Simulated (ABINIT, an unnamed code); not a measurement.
An input for ABINIT 10.8.3 (Ag3SI (Pm-3m)):

```
acell 3*1.0 Angstrom
rprim 
  4.890000000000 0.000000000000 0.000000000000
  0.000000000000 4.890000000000 0.000000000000
  0.000000000000 0.000000000000 4.890000000000
ntypat 3
znucl 47 16 53
natom 5
typat 1 1 1 2 3
xred 
  0.500000000000 0.500000000000 0.000000000000
  0.000000000000 0.500000000000 0.500000000000
  0.500000000000 0.000000000000 0.500000000000
  0.500000000000 0.500000000000 0.500000000000
  0.000000000000 0.000000000000 0.000000000000
pp_dirpath "pseudos"
pseudos "Ag.upf, S.upf, I.upf"
ecut 37
ngkpt 4 4 4
nshiftk 1
shiftk 0.11 0.21 0.31
kptopt 3
chksymbreak 0
istwfk *1
occopt 1
irdwfk 1
optdriver 99
bs_calctype 1
mbpt_sciss 0.718 eV
bs_loband 21
nband 42
bs_exchange_term 1
bs_coulomb_term 21
bs_coupling 0
bs_algorithm 2
bs_freq_mesh 0 8 0.05 eV
zcut 0.15 eV
ecuteps 3
ecutwfn 18.5
inclvkb 2
mdf_epsinf 8.82
irdden 1
bs_haydock_niter 300
bs_haydock_tol -0.02 0
indata_prefix "in"
outdata_prefix "out"
tmpdata_prefix "tmp"
```

```sh
OMP_NUM_THREADS=1 mpirun -n 4 abinit run.abi > log
```

**Question.** Estimate wall time and host memory on 4 MPI ranks of Intel Xeon 6975P-C (Granite Rapids), shared host.

It took 8.7 min; on shared hardware allow 4.4 min to 17 min. Peak host memory was 2.5 GiB.

The kernel grows as the square of the matrix size, and full diagonalisation as its cube.

[Paths, hosts, dates, memory and timing lines, banners, echoed tables and standing remarks are left out of the program output.]

[Logs are printed without paths, hosts, clocks, repeated set-up lines and the standing remarks that a program may print on its own settings, such as how far it seeks lower states.]

[Runs of the session that timed out or met a known fault of the program may be left out.]

[Hosts, paths, dates, database ids (printed as entryN), source tags and the programs' standing remarks are cut or masked in the printed files.]

[G0W0 gaps are taken among the corrected bands and points alone; a level outside them can change the order at an edge.]

[Where the unnamed code stands beside ABINIT at settings called matched, ABINIT's density can come from a denser mesh and the files from another edition; pairs whose starting gaps differed by over 0.03 eV were left out, so agreement reads better than it is.]
